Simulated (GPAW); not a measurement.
Entries from a set of simulations; values are calculated unless marked as measured.

### Li2HN (Imm2): one start, several treatments of the self-energy

It takes space group Imm2 (No. 44, orthorhombic). The conventional cell has a = 3.546 Å, b = 5.415 Å, c = 3.455 Å, α = 90.00°, β = 90.00°, γ = 90.00°. Nearest to Li lie 1 H at 1.82 Å and 3 N at 2.11 to 2.14 Å. Nearest to H lie 1 N at 1.03 Å and 2 Li at 1.82 Å. Nearest to N lie 1 H at 1.03 Å and 6 Li at 2.11 to 2.14 Å. Farther neighbours and most contacts between anions are not listed.

```yaml
method: DFT, LDA, plane waves, PAW (and 3 further levels or steps)
program: GPAW 26.7.0
settings_of_one_run: cutoff 600 eV, GPAW PAW setups 1.2.1 data release, 4×4×4 k-mesh, nbands 121
cost: 6 runs, 95 s in all on 4 MPI ranks of Arm Neoverse V2, shared host (the runs of this entry)
notes: The cell and positions are those that the Materials Project relaxed with its own functionals (PBE, PBE+U or r2SCAN), kept fixed. Bands and cutoff are finite, so the gap is not at the basis limit. The miss can reach some tenths of an eV and take either sign; the mesh is an error of its own. The program warns of a poor linear fit in the extrapolation of some level, so the extrapolated values are rough. The 4×4×4 mesh is coarse for this cell, which bears on the long-range parts of exchange and screening.
g0w0_godby_needs_plasmon_pole: 4.320 eV
one_shot_hse06: 4.185 eV
g0w0_extrapolated_in_the_cutoff: 4.721 eV
one_shot_pbe0: 4.872 eV
g0w0_full_frequency_hilbert_transform: 4.340 eV
known_limits: not at the basis limit; coarse k mesh
```

One-shot HSE06: −0.135 eV against G0W0, Godby-Needs plasmon pole. G0W0, extrapolated in the cutoff: +0.401 eV against G0W0, Godby-Needs plasmon pole, at other bands or cutoff, so not like for like.

[Paths, hosts, dates, memory and timing lines, banners, echoed tables and standing remarks are left out of the program output.]

[Logs are printed without paths, hosts, clocks, repeated set-up lines and the standing remarks that a program may print on its own settings, such as how far it seeks lower states.]

[Runs of the session that timed out or met a known fault of the program may be left out.]

[Hosts, paths, dates, database ids (printed as entryN), source tags and the programs' standing remarks are cut or masked in the printed files.]
